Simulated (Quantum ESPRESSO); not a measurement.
# The (100) face of fcc Pb (6-atom slab): surface electronic structure, part 2 of 5

Wanted: the bands by layer, the work function or ionisation potential, and valence spectra of the (100) face of fcc Pb (6-atom slab). Spin–orbit coupling is left out of the bands unless a step names it.

Quantum ESPRESSO 7.5; DFT, PBEsol, plane waves, ultrasoft GBRV pseudopotentials, scalar-relativistic.

So far: Set-up; Relaxing the atoms.

## (3) Self-consistent run

The self-consistent run comes first.

File scf.in:

```
&control
  calculation = 'scf'
  prefix = 'pes'
  outdir = './tmp'
  pseudo_dir = './pp'
  tprnfor = .true.
/
&system
  ibrav = 0
  nat = 6
  ntyp = 1
  ecutwfc = 40.0
  ecutrho = 200.0
  occupations = 'smearing'
  nbnd = 53
  smearing = 'fd'
  degauss = 0.00367
/
&electrons
  conv_thr = 3.6e-08
  mixing_beta = 0.3
  electron_maxstep = 120
  mixing_mode = 'local-TF'
/
ATOMIC_SPECIES
Pb 207.2000 pb_pbesol_v1.uspp.F.UPF
CELL_PARAMETERS angstrom
 3.500206660 0.000000000 0.000000000
 -3.500206660 3.500206660 0.000000000
 0.000000000 0.000000000 26.375100250
ATOMIC_POSITIONS crystal
Pb 1.000000000 1.000000000 0.727790420
Pb 1.000000000 0.500000000 0.642834510
Pb 1.000000000 1.000000000 0.546919630
Pb 1.000000000 0.500000000 0.453080370
Pb 1.000000000 1.000000000 0.357165490
Pb 1.000000000 0.500000000 0.272209580
K_POINTS automatic
16 16 1 0 0 0
```

Started as:

```sh
$ OMP_NUM_THREADS=1 mpirun -n 4 pw.x -nk 4 -in scf.in > scf.out
```

Output:

```text
[banner, memory and clock lines left out]
Program PWSCF v.7.5 starts

          URL

     Message from routine setup:
     using ibrav=0 with symmetry is DISCOURAGED, use correct ibrav instead

     G-vector sticks info

     bravais-lattice index     =            0
     lattice parameter (alat)  =       6.6144  a.u.
     unit-cell volume          =    2180.6105 (a.u.)^3
     number of atoms/cell      =            6
     number of atomic types    =            1
     number of electrons       =        84.00
     number of Kohn-Sham states=           53
     kinetic-energy cutoff     =      40.0000  Ry
     charge density cutoff     =     200.0000  Ry
     scf convergence threshold =      3.6E-08
     mixing beta               =       0.3000
     number of iterations used =            8  local-TF  mixing
     Exchange-correlation= SLA  PW   PSX  PSC
                           (   1   4  10   8   0   0   0)

     celldm(1)=   6.614432  celldm(2)=   0.000000  celldm(3)=   0.000000
     celldm(4)=   0.000000  celldm(5)=   0.000000  celldm(6)=   0.000000

     crystal axes: (cart. coord. in units of alat)
               a(1) = (   1.000000   0.000000   0.000000 )
               a(2) = (  -1.000000   1.000000   0.000000 )
               a(3) = (   0.000000   0.000000   7.535298 )

     reciprocal axes: (cart. coord. in units 2 pi/alat)
               b(1) = (  1.000000  1.000000 -0.000000 )
               b(2) = (  0.000000  1.000000  0.000000 )
               b(3) = (  0.000000 -0.000000  0.132709 )

     PseudoPot. # 1 for Pb read from file:
     ./pp/pb_pbesol_v1.uspp.F.UPF
     Pseudo is Ultrasoft + core correction, Zval = 14.0
     Generated by new atomic code, or converted to UPF format
     Using radial grid of  899 points,  6 beta functions with:
                l(1) =   0
                l(2) =   0
                l(3) =   1
                l(4) =   1
                l(5) =   2
                l(6) =   2
     Q(r) pseudized with  6 coefficients,  rinner =    1.000   1.000   1.000
                                                       1.000   1.000

     atomic species   valence    mass     pseudopotential
     Pb               14.00   207.20000     Pb( 1.00)

     16 Sym. Ops., with inversion, found ( 8 have fractional translation)

   Cartesian axes

     site n.     atom                  positions (alat units)
         1        Pb     tau(   1) = (   0.0000000   1.0000000   5.4841177  )
         2        Pb     tau(   2) = (   0.5000000   0.5000000   4.8439496  )
         3        Pb     tau(   3) = (   0.0000000   1.0000000   4.1212024  )
         4        Pb     tau(   4) = (   0.5000000   0.5000000   3.4140956  )
         5        Pb     tau(   5) = (   0.0000000   1.0000000   2.6913484  )
         6        Pb     tau(   6) = (   0.5000000   0.5000000   2.0511803  )

     number of k points=    45  Fermi-Dirac smearing, width (Ry)=  0.0037
                       cart. coord. in units 2pi/alat
        k(    1) = (   0.0000000   0.0000000   0.0000000), wk =   0.0078125
        k(    2) = (   0.0000000   0.0625000   0.0000000), wk =   0.0312500
        k(    3) = (   0.0000000   0.1250000   0.0000000), wk =   0.0312500
        k(    4) = (   0.0000000   0.1875000   0.0000000), wk =   0.0312500
        k(    5) = (   0.0000000   0.2500000   0.0000000), wk =   0.0312500
        k(    6) = (   0.0000000   0.3125000   0.0000000), wk =   0.0312500
        k(    7) = (   0.0000000   0.3750000   0.0000000), wk =   0.0312500
        k(    8) = (   0.0000000   0.4375000   0.0000000), wk =   0.0312500
        k(    9) = (   0.0000000  -0.5000000   0.0000000), wk =   0.0156250
        k(   10) = (   0.0625000   0.0625000   0.0000000), wk =   0.0312500
        k(   11) = (   0.0625000   0.1250000   0.0000000), wk =   0.0625000
        k(   12) = (   0.0625000   0.1875000   0.0000000), wk =   0.0625000
        k(   13) = (   0.0625000   0.2500000   0.0000000), wk =   0.0625000
        k(   14) = (   0.0625000   0.3125000   0.0000000), wk =   0.0625000
        k(   15) = (   0.0625000   0.3750000   0.0000000), wk =   0.0625000
        k(   16) = (   0.0625000   0.4375000   0.0000000), wk =   0.0625000
[...]
k(   38) = (   0.3125000   0.4375000   0.0000000), wk =   0.0625000
        k(   39) = (   0.3125000   0.5000000   0.0000000), wk =   0.0312500
        k(   40) = (   0.3750000   0.3750000   0.0000000), wk =   0.0312500
        k(   41) = (   0.3750000   0.4375000   0.0000000), wk =   0.0625000
        k(   42) = (   0.3750000   0.5000000   0.0000000), wk =   0.0312500
        k(   43) = (   0.4375000   0.4375000   0.0000000), wk =   0.0312500
        k(   44) = (   0.4375000   0.5000000   0.0000000), wk =   0.0312500
        k(   45) = (  -0.5000000  -0.5000000   0.0000000), wk =   0.0078125

     Dense  grid:   104097 G-vectors     FFT dimensions: (  30,  48, 225)

     Smooth grid:    74497 G-vectors     FFT dimensions: (  27,  40, 216)

     Check: negative core charge=   -0.000008

     Initial potential from superposition of free atoms

     starting charge      83.9873, renormalised to      84.0000

     negative rho (up, down):  9.999E-02 0.000E+00
     Starting wfcs are   54 randomized atomic wfcs

     per-process dynamical memory:   169.3 Mb

     Self-consistent Calculation

     iteration #  1     ecut=    40.00 Ry     beta= 0.30
     Davidson diagonalization with overlap
     ethr =  1.00E-02,  avg # of iterations =  3.0

     Threshold (ethr) on eigenvalues was too large:
     Diagonalizing with lowered threshold

     Davidson diagonalization with overlap
     ethr =  7.31E-05,  avg # of iterations =  5.1

     negative rho (up, down):  9.893E-02 0.000E+00

     total energy              =    -983.29736804 Ry
     estimated scf accuracy    <       0.07070645 Ry

     iteration #  2     ecut=    40.00 Ry     beta= 0.30
     Davidson diagonalization with overlap
     ethr =  8.42E-05,  avg # of iterations =  1.0

     negative rho (up, down):  9.755E-02 0.000E+00

     total energy              =    -983.28423730 Ry
     estimated scf accuracy    <       0.04988778 Ry

     iteration #  3     ecut=    40.00 Ry     beta= 0.30
     Davidson diagonalization with overlap
     ethr =  5.94E-05,  avg # of iterations =  4.4

     negative rho (up, down):  9.885E-02 0.000E+00

     total energy              =    -983.28920646 Ry
     estimated scf accuracy    <       0.00296137 Ry

     iteration #  4     ecut=    40.00 Ry     beta= 0.30
     Davidson diagonalization with overlap
     ethr =  3.53E-06,  avg # of iterations =  5.1

[...]
iteration #  8     ecut=    40.00 Ry     beta= 0.30
     Davidson diagonalization with overlap
     ethr =  1.47E-07,  avg # of iterations =  7.3

     negative rho (up, down):  1.037E-01 0.000E+00

     total energy              =    -983.28925949 Ry
     estimated scf accuracy    <       0.00004063 Ry

     iteration #  9     ecut=    40.00 Ry     beta= 0.30
     Davidson diagonalization with overlap
     ethr =  4.84E-08,  avg # of iterations =  5.0

     negative rho (up, down):  1.030E-01 0.000E+00

     total energy              =    -983.28928477 Ry
     estimated scf accuracy    <       0.00000472 Ry

     iteration # 10     ecut=    40.00 Ry     beta= 0.30
     Davidson diagonalization with overlap
     ethr =  5.62E-09,  avg # of iterations =  6.8

     negative rho (up, down):  1.030E-01 0.000E+00

     total energy              =    -983.28928835 Ry
     estimated scf accuracy    <       0.00000099 Ry

     iteration # 11     ecut=    40.00 Ry     beta= 0.30
     Davidson diagonalization with overlap
     ethr =  1.18E-09,  avg # of iterations =  4.9

     negative rho (up, down):  1.031E-01 0.000E+00

     total energy              =    -983.28928904 Ry
     estimated scf accuracy    <       0.00000014 Ry

     iteration # 12     ecut=    40.00 Ry     beta= 0.30
     Davidson diagonalization with overlap
     ethr =  1.70E-10,  avg # of iterations =  7.0

     negative rho (up, down):  1.032E-01 0.000E+00

     End of self-consistent calculation

          k = 0.0000 0.0000 0.0000 (  9373 PWs)   bands (ev):

   -12.6067 -12.5835 -12.5607 -12.5155 -12.5063 -12.4873 -12.4509 -12.4371
   -12.4371 -12.4236 -12.4188 -12.4039 -12.4039 -12.3753 -12.3551 -12.3551
   -12.3046 -12.2868 -12.2762 -12.2718 -12.2717 -12.2504 -12.2504 -12.2300
   -12.1516 -12.1490 -12.1376 -12.1376 -12.1198 -12.1198  -7.1456  -6.8750
    -6.1213  -4.8102  -3.4776  -2.5280   1.8579   3.2293   4.9348   6.6811
     6.7025   6.7025   7.0694   7.0694   7.7482   7.9528   7.9528   8.5187
     8.6555   9.3869   9.3869   9.7504  10.0584

          k = 0.0000 0.0625 0.0000 (  9341 PWs)   bands (ev):

   -12.5989 -12.5763 -12.5544 -12.5103 -12.5012 -12.4825 -12.4477 -12.4387
   -12.4348 -12.4186 -12.4145 -12.4052 -12.4040 -12.3718 -12.3590 -12.3564
   -12.3061 -12.2883 -12.2855 -12.2742 -12.2718 -12.2535 -12.2430 -12.2344
   -12.1524 -12.1515 -12.1443 -12.1348 -12.1271 -12.1201  -7.0950  -6.8239
    -6.0715  -4.7658  -3.4439  -2.5110   1.9100   3.2391   4.8032   6.1176
     6.4364   6.7459   6.7617   7.1263   7.6547   7.8154   8.0038   8.2578
     8.6540   9.3424   9.4281   9.7371  10.0446

          k = 0.0000 0.1250 0.0000 (  9367 PWs)   bands (ev):

   -12.5788 -12.5576 -12.5383 -12.4933 -12.4885 -12.4673 -12.4415 -12.4390
   -12.4281 -12.4116 -12.4073 -12.4047 -12.4002 -12.3694 -12.3616 -12.3575
   -12.3123 -12.3075 -12.2950 -12.2761 -12.2671 -12.2554 -12.2440 -12.2373
   -12.1628 -12.1571 -12.1532 -12.1478 -12.1296 -12.1215  -6.9430  -6.6706
[...]
8.1810   9.2470   9.4412   9.5474   9.6055

          k = 0.0000 0.1875 0.0000 (  9355 PWs)   bands (ev):

[...]
8.3970   8.4867   9.4080   9.6759   9.7312

          k = 0.0000 0.2500 0.0000 (  9347 PWs)   bands (ev):

[...]
8.7030   8.7187   9.5043   9.9119   9.9483

          k = 0.0000 0.3125 0.0000 (  9333 PWs)   bands (ev):

[...]
8.8396   9.0984   9.1190   9.8684  10.0463

          k = 0.0000 0.3750 0.0000 (  9304 PWs)   bands (ev):

[...]
9.1117   9.1861   9.5037   9.6334  10.2361

          k = 0.0000 0.4375 0.0000 (  9284 PWs)   bands (ev):

[...]
9.3055   9.4858   9.8835  10.2130  10.3492

          k = 0.0000-0.5000 0.0000 (  9298 PWs)   bands (ev):

[...]
9.9327   9.9327  10.0453  10.0453  10.2500

          k = 0.0625 0.0625 0.0000 (  9351 PWs)   bands (ev):

[...]
8.7888   8.8529   9.5378   9.6312  10.2099

          k = 0.0625 0.1250 0.0000 (  9368 PWs)   bands (ev):

[...]
8.2670   8.7074   9.4786   9.5381   9.8207

          k = 0.0625 0.1875 0.0000 (  9368 PWs)   bands (ev):

[...]
8.4233   8.4727   8.9031   9.6608   9.9595

          k = 0.0625 0.2500 0.0000 (  9339 PWs)   bands (ev):

[...]
8.7152   8.7379   9.1287   9.6085   9.9527

          k = 0.0625 0.3125 0.0000 (  9316 PWs)   bands (ev):

[...]
8.7308   9.1094   9.1247   9.3684  10.1457

          k = 0.0625 0.3750 0.0000 (  9293 PWs)   bands (ev):

[...]
8.6049   9.1174   9.5170   9.6112   9.8609

          k = 0.0625 0.4375 0.0000 (  9301 PWs)   bands (ev):

[...]
8.9539   9.1359   9.5563   9.7905  10.0577

          k = 0.0625 0.5000 0.0000 (  9298 PWs)   bands (ev):

[...]
k = 0.3125 0.3750 0.0000 (  9287 PWs)   bands (ev):

[...]
k = 0.3125 0.4375 0.0000 (  9304 PWs)   bands (ev):

[...]
6.5463   7.0063   7.0935   7.2072   7.5884

          k = 0.3125 0.5000 0.0000 (  9296 PWs)   bands (ev):

[...]
6.6401   6.6401   7.0755   7.0755   7.6661

          k = 0.3750 0.3750 0.0000 (  9302 PWs)   bands (ev):

[...]
6.6474   6.7595   6.7959   7.1101   7.5729

          k = 0.3750 0.4375 0.0000 (  9311 PWs)   bands (ev):

[...]
6.2225   6.5232   6.5580   6.7500   7.2171

          k = 0.3750 0.5000 0.0000 (  9300 PWs)   bands (ev):

[...]
6.2509   6.2509   6.6454   6.6454   7.1222

          k = 0.4375 0.4375 0.0000 (  9328 PWs)   bands (ev):

[...]
5.8811   6.2114   6.3682   6.3953   6.7107

          k = 0.4375 0.5000 0.0000 (  9324 PWs)   bands (ev):

[...]
-2.2307  -2.2307  -2.1182  -2.1182   1.5935   1.5935   1.9171   1.9171
     2.6475   2.6475   3.9120   3.9120   4.9195   4.9195   5.5212   5.5212
     5.9149   5.9149   6.2676   6.2676   6.7900

          k =-0.5000-0.5000 0.0000 (  9316 PWs)   bands (ev):

   -12.5981 -12.5981 -12.5529 -12.5529 -12.5117 -12.5117 -12.4731 -12.4731
   -12.4699 -12.4698 -12.4455 -12.4455 -12.3109 -12.3109 -12.2554 -12.2554
   -12.1916 -12.1916 -12.1604 -12.1603 -12.1521 -12.1521 -12.1500 -12.1500
   -12.1278 -12.1278 -12.1264 -12.1264 -12.0896 -12.0896  -2.1528  -2.1528
    -2.1096  -2.1096  -2.0134  -2.0134   1.3880   1.3880   1.7621   1.7621
     2.6311   2.6311   4.0298   4.0298   5.0522   5.0522   5.3789   5.3789
     5.6873   5.6873   6.2723   6.2723   6.6057

     the Fermi energy is     4.6043 ev

!    total energy              =    -983.28928914 Ry
     estimated scf accuracy    <       0.00000002 Ry
     smearing contrib. (-TS)   =      -0.00139103 Ry
     internal energy E=F+TS    =    -983.28789812 Ry

     The total energy is F=E-TS. E is the sum of the following terms:
     one-electron contribution =   -3615.72028089 Ry
     hartree contribution      =    1851.93006262 Ry
     xc contribution           =    -378.25771910 Ry
     ewald contribution        =    1158.76003925 Ry

     convergence has been achieved in  12 iterations

     negative rho (up, down):  1.032E-01 0.000E+00

     Forces acting on atoms (cartesian axes, Ry/au):

     atom    1 type  1   force =     0.00000000   -0.00000000    0.00197203
     atom    2 type  1   force =     0.00000000   -0.00000000   -0.00252361
     atom    3 type  1   force =     0.00000000    0.00000000   -0.00419523
     atom    4 type  1   force =     0.00000000    0.00000000    0.00419523
     atom    5 type  1   force =     0.00000000    0.00000000    0.00252361
     atom    6 type  1   force =     0.00000000    0.00000000   -0.00197203

     Total force =     0.007464     Total SCF correction =     0.000378

     XML data file, charge density, pseudopotentials, collected wavefunctions

                                        0.00s GPU  (    1059 calls)
```

Run time: 2 min. Hardware: 4 MPI ranks of Intel Xeon 6975P-C (Granite Rapids), shared host; 8 min of CPU time.

This step gave:

* free energy: -13378.3323 eV
* Fermi energy: 4.604 eV

## (4) Planar potential and vacuum level

pp.x writes the bare plus Hartree potential and average.x takes its planar mean, whose flat part in the vacuum is the vacuum level.

File pp.in:

```
&inputpp
  prefix = 'pes'
  outdir = './tmp'
  filplot = 'v.dat'
  plot_num = 11
/
```

File average.in:

```
1
v.dat
1.0
400
3
3.779
```

Started as:

```sh
$ OMP_NUM_THREADS=1 pp.x -in pp.in > pp.out
$ OMP_NUM_THREADS=1 average.x < average.in > average.out
```

Output:

```text
[banner, memory and clock lines left out]
Program POST-PROC v.7.5 starts

          URL

     ./tmp/pes.save/

     IMPORTANT: XC functional enforced from input :
     Exchange-correlation= PBESOL
                           (   1   4  10   8   0   0   0)
     Any further DFT definition will be discarded
     Please, verify this is what you really want

     G-vector sticks info

     Check: negative core charge=   -0.000008

     negative rho (up, down):  1.032E-01 0.000E+00

     Calling punch_plot, plot_num =  11
     Writing data to file  v.dat
     Message from routine chdens:
     namelist plot not found or invalid, exiting
```

It took 2.9 s on 1 MPI rank.

Numbers from this step:

```yaml
work_function_upper_face: 3.842 eV
work_function_lower_face: 3.842 eV
```

From the Fermi level. Table of planar mean, electrostatic potential by z:

z (Å), planar mean, electrostatic potential (eV) and a bar from the least value:
```
      0.0        3.8 ##############################
      0.5        3.8 ##############################
      1.0        3.8 ##############################
      1.5        3.8 ##############################
      2.0        3.8 ##############################
      2.5        3.8 ##############################
      3.0        3.8 ##############################
      3.5        3.8 ##############################
      4.0        3.8 ##############################
      4.5        3.8 ##############################
      5.0        3.6 ##############################
      5.5        3.2 #############################
      6.0        1.5 ##########################
      6.5       -4.8 ###############
      7.0      -12.7 #
      7.5      -11.3 ####
      8.0       -3.4 #################
      8.5       -2.3 ###################
      9.0       -9.9 ######
      9.5      -13.4 
     10.0       -6.9 ###########
     10.5       -0.1 #######################
     11.0       -1.2 #####################
     11.5       -9.3 #######
     12.0      -13.5 
     12.5       -7.5 ##########
     13.0       -0.5 #######################
     13.5       -1.6 #####################
     14.0       -9.7 #######
     14.5      -13.4 
     15.0       -7.1 ###########
     15.5       -0.1 #######################
     16.0       -1.1 #####################
     16.5       -9.1 ########
     17.0      -13.5 
     17.5       -7.8 ##########
     18.0       -1.4 #####################
     18.5       -5.3 ##############
     19.0      -12.7 #
     19.5      -11.3 ####
     20.0       -2.6 ###################
     20.5        2.1 ###########################
     21.0        3.3 #############################
     21.5        3.7 ##############################
     22.0        3.8 ##############################
     22.5        3.8 ##############################
     23.0        3.8 ##############################
     23.5        3.8 ##############################
     24.0        3.8 ##############################
     24.5        3.8 ##############################
     25.0        3.8 ##############################
     25.5        3.8 ##############################
     26.0        3.8 ##############################
```

[end of part 2 of 5]

[Logs are printed without paths, hosts, clocks, repeated set-up lines and the standing remarks that a program may print on its own settings, such as how far it seeks lower states.]

[Hosts, paths, dates, database ids (printed as entryN), source tags and the programs' standing remarks are cut or masked in the printed files.]

[Maps of the electrostatic potential energy from the unnamed code leave out the sawtooth potential of an applied field or a dipole correction, so their vacuum need not be flat; work functions include it.]
